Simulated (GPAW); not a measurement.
Entries from a set of simulations; values are calculated unless marked as measured.

### Dielectric function and optical constants of Ba2HN

The structure is trigonal, space group R-3m (No. 166). Conventional cell: a = 4.026 Å, b = 4.026 Å, c = 20.493 Å, α = 90.00°, β = 90.00°, γ = 120.00°. Ba has 3 N at 2.77 Å and 3 H at 3.01 Å nearest. N has 6 Ba at 2.77 Å nearest. Nearest to H lie 6 Ba at 3.01 Å. Farther neighbours and most contacts between anions are not listed.

| Quantity | Value |
| --- | --- |
| method | DFT, PBE, plane-wave PAW (GPAW data sets), scalar-relativistic, RPA, optical limit (and 2 further levels or steps) |
| program | GPAW 26.7.0 |
| settings of one run | response mesh 9×9×9, line width 0.1 eV, local field cutoff 60 eV, cutoff 500 eV, RPA kernel |
| cost | 3 runs, 18 min in all on 1 thread of Arm Neoverse V1, shared host (the runs of this entry) |
| notes | Excitons and phonon-assisted transitions are missing; PBE gaps are as a rule too small, which pulls the onset down and ε∞ up. Distinct maxima of Im ε, read by a parabola through the highest points, lie at 3.09 eV (6.5), 3.87 eV (5.7), 4.92 eV (5.5) and 5.87 eV (4.7) for E ∥ x. Spin-orbit coupling is left out although heavy atoms are present. |
| electronic dielectric constant ε∞, mean over x, y and z (by symmetry where fewer were run) (RPA) | 6.38 |
| main peak of Im epsilon, first axis | 3.09 eV |

At this level (PBE, RPA) Ba2HN has a mean ε∞ = 6.38 and n = 2.65 at 1550 nm (E ∥ x), and Im ε peaks at 3.1 eV (E ∥ x). On the mesh the gap is 1.13 eV and the least direct gap 1.34 eV, so on this mesh the band edges lie at different points.

[Hosts, paths, dates, database ids (printed as entryN), source tags and the programs' standing remarks are cut or masked in the printed files.]
